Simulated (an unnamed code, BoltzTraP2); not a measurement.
# Strain and the band edges of GaN

Wanted: volume and shear deformation potentials of GaN, with elastic constants from the same runs.

Method: DFT PBEsol, scalar-relativistic, plane waves, PAW, in the unnamed code.

**What experiment says.**

“On the origin of Blue Luminescence in Mg doped GaN” (2017, arxiv:1708.04036) quotes from earlier work for GaN, wurtzite (literature experimental value, sample not described, 2 K): band gap (band gap at 2 K) 3.51 eV [Literature value quoted for comparison without method or sample details; may be an …].

“Studying electronic properties in GaN without electrical contacts using γ-γ vs e−-γ Perturbed Angular Correlations” (2019, pmc:6823545) quotes from earlier work for GaN, wurtzite (bulk crystal): effective mass (electron, conduction band minimum, earlier experiment) 0.2 m_e [Cited literature value; slight anisotropy neglected; sample and temperature not stated].

The database entry behind the starting cell differs from later determinations by our own check (about 0.3 % short, ideal inner coordinate), so it need not match the best structure at ambient conditions.

### Step 1. The structure

It takes space group P6_3mc (No. 186, hexagonal). Conventional cell: a = 3.180 Å, b = 3.180 Å, c = 5.166 Å, α = 90.00°, β = 90.00°, γ = 120.00°. Nearest to Ga lie 4 N at 1.94 to 1.95 Å. N has 4 Ga at 1.94 to 1.95 Å nearest. Farther neighbours and most contacts between anions are not listed.

### Step 2. Run at the given cell

The cell keeps its given size, so that the results do not carry the functional's error in volume. The ions relax in it.

File input.yaml:

```yaml
crystal:
  lattice:
    - [3.18, 0.0, 0.0]
    - [-1.59, 2.753961, 0.0]
    - [0.0, 0.0, 5.166]
  atoms:
    - { symbol: Ga, position: [0.333333, 0.666667, 0.0] }
    - { symbol: Ga, position: [0.666667, 0.333333, 0.5] }
    - { symbol: "N", position: [0.333333, 0.666667, 0.375] }
    - { symbol: "N", position: [0.666667, 0.333333, 0.875] }
kpoints:
  mp_grid: { grid: [12, 12, 6] }
hamiltonian:
  xc: pbesol
scf:
  occupations: { method: gaussian, width: 0.02 }
output:
  forces: true
  stress: true
  eigenvalues: true
  populations: true
  write_density: true
  write_potential: true
  elf: true
  volumetric_format: npy
relax:
  adjacent_minimum: "off"
  f_tol: 0.001
  max_steps: 60
```

Launch:

```
$ dft run input.yaml --threads 4 --pin off --max-ram 9216MiB --backend cpu --events-out ev --progress --plain --runs-dir out
```

Numbers of over 12 decimals in the logs are rounded to 6 here.

Log:

```text
[...]
atoms:
    - { symbol: Ga, position: [0.333333, 0.666667, -0.0010513] }
    - { symbol: Ga, position: [0.666667, 0.333333, 0.498949] }
    - { symbol: N, position: [0.333333, 0.666667, 0.376051] }
    - { symbol: N, position: [0.666667, 0.333333, 0.876051] }
--- Löwdin populations: 4 sites ---
  site symbol       q [e]
     0     Ga     12.2508
     1     Ga     12.2508
     2      N      5.7119
     3      N      5.7119
  spilling = 0.002075 (of n_electrons = 36.000000)
[key lines of the parts left out:]
SCF converged after 4 iterations
Free energy (F): -8245.693153 eV
Fermi energy:    10.660906 eV
P = ⅓ Tr σ = 1.0284 GPa (10.284 kbar)
```

It took 8 s on 4 threads of Arm Neoverse V2, shared host; peak memory 0.42 GiB; 30 s of CPU time.

Step by step:

```csv
step,energy less that of the first step (eV),largest force component (eV/Å)
1,0.0000,0.1330
2,-0.0007,0.0928
3,-0.0014,0.0028
4,-0.0014,0.0028
5,-0.0014,0.0003
```

The run keeps the 12 symmetry operations that it works with, so distortions that break them were not tested.

Numbers from this step:

| Quantity | Value |
| --- | --- |
| free energy | -8245.6932 eV |
| pressure | 1.028 GPa |
| energy per atom | -2061.4233 eV |
| volume per atom | 11.31 Å³ |
| VBM k | 0, 0, 0 |
| CBM k | 0, 0, 0 |
| gap on the ground-state mesh | 1.921 eV |
| direct gap on the ground-state mesh | 1.921 eV |

The relaxation ends 0.4 meV an atom lower, with a largest force component of 3.0e-4 eV/Å.

### Step 3. Effective masses

The curvature is taken from levels at small steps around each extremum, in 13 directions and at two step lengths.

File input.yaml:

```yaml
crystal:
  lattice:
    - [3.1800001247, 0.0, 0.0]
    - [-1.5900000623, 2.753960892, 0.0]
    - [0.0, 0.0, 5.166]
  atoms:
    - { symbol: Ga, position: [0.3333333333, 0.6666666667, -0.0010513038] }
    - { symbol: Ga, position: [0.6666666667, 0.3333333333, 0.4989486962] }
    - { symbol: "N", position: [0.3333333333, 0.6666666667, 0.3760513038] }
    - { symbol: "N", position: [0.6666666667, 0.3333333333, 0.8760513038] }
kpoints:
  mp_grid: { grid: [12, 12, 6] }
hamiltonian:
  xc: pbesol
scf:
  occupations: { method: gaussian, width: 0.01 }
  n_extra_bands: 10
output:
  eigenvalues: true
  eigenstates:
    kpoints:
      - [0.0, 0.0, 0.0]
      - [0.004048902, -0.002024451, 0.0]
      - [0.0, 0.003506452, 0.0]
      - [0.0, 0.0, 0.006577555]
      - [0.002863006, 0.001047933, 0.0]
      - [0.002863006, -0.003910939, 0.0]
      - [0.002863006, -0.001431503, 0.004651034]
      - [0.002863006, -0.001431503, -0.004651034]
      [... 98 more points cut here ...]
checkpoint:
  read: start.run
  write: ck
  compress: false
  write_wavefunctions: false
  write_every: 100000
```

Log:

```text
Warning: checkpoint.read: basis.xc_grid differs: saved 2, current 1 (points along each axis for each point of the dense box; where the key is left out runs that use forces, runs that use the stress, dielectric runs by a finite field, finite-displacement phonons, runs of phonons.displacement_patterns under a GGA or a meta-GGA, phonons by method: dfpt, dielectric runs by the response, runs on support functions, runs on [...]
[...]
--- Band table (eV; the first three rows and the last of 76) ---
  k-point 0: bands = [... 14 lower, 8.6378, 9.6742, 9.7003, 9.7003, 11.6214, 13.9109, 18.8656, 19.5272, ... 6 higher]
  k-point 1: bands = [... 14 lower, 8.7057, 8.8576, 9.6260, 9.6260, 12.3045, 13.9683, 18.6703, 19.5581, ... 6 higher]
  k-point 2: bands = [... 14 lower, 8.8930, 8.8930, 9.4244, 9.4244, 13.2950, 14.0667, 18.2630, 18.6894, ... 6 higher]
  k-point 75: bands = [... 14 lower, 5.4031, 5.4031, 8.2104, 8.2104, 16.0993, 16.0993, 16.9351, 16.9351, ... 6 higher]
[key lines of the parts left out:]
SCF converged after 6 iterations
Free energy (F): -8245.693148 eV
Fermi energy:    10.660846 eV
```

Run time: 4.6 s. Hardware: 4 threads; peak memory 0.41 GiB; 17 s of CPU time.

This step gave:

```
free energy                     : -8245.6931 eV
gap                             : 1.921 eV
least direct gap at the extrema : 1.921 eV
```

Principal masses from central differences at 0.008 and 0.03 1/Å; none where several bands meet, where no mass tensor could be fitted or where the gap at the point is too small for a parabola. Band extrema:

```csv
band,point,k1,k2,k3,valleys in the zone,degeneracy,E - E_VBM (eV),direct gap there (eV),m1 (m_e),m2 (m_e),m3 (m_e),DOS mass of one valley (m_e),conductivity mass (m_e),non-parabolicity (1/eV)
conduction,Γ,0,0,0,1,1,1.921,1.921,0.159,0.175,0.175,0.17,0.17,-
valence,Γ,0,0,0,1,2,0,1.921,-,-,-,-,-,-
```

The refined gap is 1.921 eV, within a few meV of the value on the ground-state mesh.

### Step 4. Strained cell: uniform, +0.5 %

Uniform scaling of the cell gives the volume potentials and the stiffness against it.

The cell differs from the one that the last finished run ended in (a 3.180 → 3.196 Å, b 3.180 → 3.196 Å, c 5.166 → 5.192 Å).

File input.yaml:

```yaml
crystal:
  lattice:
    - [3.1959001253, 0.0, 0.0]
    - [-1.5979500627, 2.7677306965, 0.0]
    - [0.0, 0.0, 5.19183]
  atoms:
    - { symbol: Ga, position: [0.3333333333, 0.6666666667, -0.0010513038] }
    - { symbol: Ga, position: [0.6666666667, 0.3333333333, 0.4989486962] }
    - { symbol: "N", position: [0.3333333333, 0.6666666667, 0.3760513038] }
    - { symbol: "N", position: [0.6666666667, 0.3333333333, 0.8760513038] }
kpoints:
  mp_grid: { grid: [9, 9, 4] }
hamiltonian:
  xc: pbesol
scf:
  occupations: { method: gaussian, width: 0.01 }
  n_extra_bands: 8
output:
  forces: true
  stress: true
  eigenvalues: true
  eigenstates: { kpoints: [[0.0, 0.0, 0.0], [0.0, 0.0, 0.0]] }
  write_potential: true
  volumetric_format: npy
relax:
  adjacent_minimum: "off"
  f_tol: 0.002
  max_steps: 30
```

Log:

```text
[...]
Crystal: 4 atoms, lattice volume = 45.924 Å³
Basis set: ecut = 420 eV, 917 PW (Γ), exchange–correlation on 48×48×72 points (8 copies of the dense FFT grid, shifted against one another)
Bands: 26, of which v1, the nominal top of the filled ones, is band 18 counted from 1 (17 counted from 0)
Symmetry: 12 space group operations
[...]
--- Relaxed structure (1 steps of the walk, 1 accepted, 0 SCFs on fresh bases) ---
  F+E_penalty+E_count = -8245.69123222 eV   max|allowed force component| = 7.357e-4 eV/Å
  atoms:
    - { symbol: Ga, position: [0.333333, 0.666667, -0.0010513038] }
    - { symbol: Ga, position: [0.666667, 0.333333, 0.498949] }
    - { symbol: N, position: [0.333333, 0.666667, 0.3760513038] }
    - { symbol: N, position: [0.666667, 0.333333, 0.8760513038] }
[key lines of the parts left out:]
SCF converged after 7 iterations
Free energy (F): -8245.691232 eV
Fermi energy:    10.383261 eV
P = ⅓ Tr σ = -1.7748 GPa (-17.748 kbar)
```

Wall time 1.5 s (4 threads); peak memory 0.38 GiB.

No atom moved by 0.005 Å in the relaxation.

A gap read on the k-mesh alone can miss the band edges.

From the run's Fermi level; bands 1 to 18 are filled. Levels at the listed points:

```csv
k1,k2,k3,band 16 (eV),band 17 (eV),band 18 (eV),band 19 (eV),band 20 (eV),band 21 (eV)
0,0,0,-0.9368,-0.9111,-0.9111,0.9111,3.203,8.169
0,0,0,-0.9368,-0.9111,-0.9111,0.9111,3.203,8.169
```

The pressure is -1.77 GPa.

### Step 5. Strained cell: uniform, -0.5 %

The same strain reversed: the difference of the two runs gives the linear term.

The cell differs from the one that the last finished run ended in (a 3.196 → 3.164 Å, b 3.196 → 3.164 Å, c 5.192 → 5.140 Å).

input.yaml: that of step 4 with these lines changed.

```diff
@@ -2,5 +2,5 @@
   lattice:
-    - [3.1959001253, 0.0, 0.0]
-    - [-1.5979500627, 2.7677306965, 0.0]
-    - [0.0, 0.0, 5.19183]
+    - [3.1641001241, 0.0, 0.0]
+    - [-1.582050062, 2.7401910876, 0.0]
+    - [0.0, 0.0, 5.14017]
   atoms:
```

Log:

```text
[...]
Crystal: 4 atoms, lattice volume = 44.567 Å³
Basis set: ecut = 420 eV, 869 PW (Γ), exchange–correlation on 48×48×72 points (8 copies of the dense FFT grid, shifted against one another)
Bands: 26, of which v1, the nominal top of the filled ones, is band 18 counted from 1 (17 counted from 0)
Symmetry: 12 space group operations
[...]
--- Relaxed structure (1 steps of the walk, 1 accepted, 0 SCFs on fresh bases) ---
  F+E_penalty+E_count = -8245.68241529 eV   max|allowed force component| = 1.819e-3 eV/Å
  atoms:
    - { symbol: Ga, position: [0.333333, 0.666667, -0.0010513038] }
    - { symbol: Ga, position: [0.666667, 0.333333, 0.498949] }
    - { symbol: N, position: [0.333333, 0.666667, 0.3760513038] }
    - { symbol: N, position: [0.666667, 0.333333, 0.876051] }
[key lines of the parts left out:]
SCF converged after 7 iterations
Free energy (F): -8245.682415 eV
Fermi energy:    10.943998 eV
P = ⅓ Tr σ = 4.0249 GPa (40.249 kbar)
```

The job ended after 1.6 s (4 threads; peak memory 0.38 GiB; 5.2 s of CPU time).

No atom moved by 0.005 Å in the relaxation.

From the run's Fermi level; bands 1 to 18 are filled. Levels at the listed points:

```csv
k1,k2,k3,band 16 (eV),band 17 (eV),band 18 (eV),band 19 (eV),band 20 (eV),band 21 (eV)
0,0,0,-1.038,-1.01,-1.01,1.01,3.297,8.241
0,0,0,-1.038,-1.01,-1.01,1.01,3.297,8.241
```

The pressure is 4.02 GPa.

### Step 6. Strained cell: along x, +0.5 %

A stretch along x gives the potentials and stresses for that axis.

The cell differs from the one that the last finished run ended in (a 3.164 → 3.196 Å, b 3.164 → 3.184 Å, c 5.140 → 5.166 Å).

input.yaml: that of step 5 with these lines changed.

```diff
@@ -2,5 +2,5 @@
   lattice:
-    - [3.1641001241, 0.0, 0.0]
-    - [-1.582050062, 2.7401910876, 0.0]
-    - [0.0, 0.0, 5.14017]
+    - [3.1959001253, 0.0, 0.0]
+    - [-1.5979500627, 2.753960892, 0.0]
+    - [0.0, 0.0, 5.166]
   atoms:
```

Log:

```text
[...]
Crystal: 4 atoms, lattice volume = 45.468 Å³
Basis set: ecut = 420 eV, 901 PW (Γ), exchange–correlation on 48×48×72 points (8 copies of the dense FFT grid, shifted against one another)
Bands: 26, of which v1, the nominal top of the filled ones, is band 18 counted from 1 (17 counted from 0)
Symmetry: 4 space group operations
[...]
--- Relaxed structure (4 steps of the walk, 4 accepted, 0 SCFs on fresh bases) ---
  F+E_penalty+E_count = -8245.69264398 eV   max|allowed force component| = 2.388e-4 eV/Å
  atoms:
    - { symbol: Ga, position: [0.333181, 0.666363, -0.00126224] }
    - { symbol: Ga, position: [0.666819, 0.333637, 0.498738] }
    - { symbol: N, position: [0.332845, 0.665690, 0.376262] }
    - { symbol: N, position: [0.667155, 0.334310, 0.876262] }
[key lines of the parts left out:]
SCF converged after 6 iterations
Free energy (F): -8245.692644 eV
Fermi energy:    10.574430 eV
P = ⅓ Tr σ = 0.0711 GPa (0.711 kbar)
```

It took 8.6 s on 4 threads; peak memory 0.43 GiB; 32 s of CPU time.

Hardly anything moved in the relaxation; the energy changed by under 0.2 meV an atom.

From the run's Fermi level; bands 1 to 18 are filled. Levels at the listed points:

```csv
k1,k2,k3,band 16 (eV),band 17 (eV),band 18 (eV),band 19 (eV),band 20 (eV),band 21 (eV)
0,0,0,-0.9697,-0.9664,-0.9411,0.9411,3.2,8.206
0,0,0,-0.9697,-0.9664,-0.9411,0.9411,3.2,8.206
```

### Step 7. Strained cell: along x, -0.5 %

The opposite sign, so that central differences cancel the even orders.

The cell differs from the one that the last finished run ended in (a 3.196 → 3.164 Å, b 3.184 → 3.176 Å, γ 120.1 → 119.9°).

input.yaml: that of step 6 with these lines changed.

```diff
@@ -2,4 +2,4 @@
   lattice:
-    - [3.1959001253, 0.0, 0.0]
-    - [-1.5979500627, 2.753960892, 0.0]
+    - [3.1641001241, 0.0, 0.0]
+    - [-1.582050062, 2.753960892, 0.0]
     - [0.0, 0.0, 5.166]
```

Log:

```text
[...]
Crystal: 4 atoms, lattice volume = 45.016 Å³
Basis set: ecut = 420 eV, 877 PW (Γ), exchange–correlation on 48×48×72 points (8 copies of the dense FFT grid, shifted against one another)
Bands: 26, of which v1, the nominal top of the filled ones, is band 18 counted from 1 (17 counted from 0)
Symmetry: 4 space group operations
[...]
--- Relaxed structure (4 steps of the walk, 4 accepted, 0 SCFs on fresh bases) ---
  F+E_penalty+E_count = -8245.69057583 eV   max|allowed force component| = 4.213e-4 eV/Å
  atoms:
    - { symbol: Ga, position: [0.333503, 0.667007, -0.000825497] }
    - { symbol: Ga, position: [0.666497, 0.332993, 0.499175] }
    - { symbol: N, position: [0.333817, 0.667633, 0.375825] }
    - { symbol: N, position: [0.666183, 0.332367, 0.875825] }
[key lines of the parts left out:]
SCF converged after 6 iterations
Free energy (F): -8245.690576 eV
Fermi energy:    10.762783 eV
P = ⅓ Tr σ = 2.0008 GPa (20.008 kbar)
```

Run time: 8.6 s. Hardware: 4 threads; peak memory 0.43 GiB; 32 s of CPU time.

Hardly anything moved in the relaxation; the energy changed by under 0.2 meV an atom.

From the run's Fermi level; bands 1 to 18 are filled. Levels at the listed points:

```csv
k1,k2,k3,band 16 (eV),band 17 (eV),band 18 (eV),band 19 (eV),band 20 (eV),band 21 (eV)
0,0,0,-1.022,-0.9949,-0.9648,0.9648,3.285,8.189
0,0,0,-1.022,-0.9949,-0.9648,0.9648,3.285,8.189
```

(Part 1 of 2 ends here.)

[Launcher and loader lines and one remark on files are left out of these logs.]

[Logs are printed without paths, hosts, clocks, repeated set-up lines and the standing remarks that a program may print on its own settings, such as how far it seeks lower states.]

[Hosts, paths, dates, database ids (printed as entryN), source tags and the programs' standing remarks are cut or masked in the printed files.]
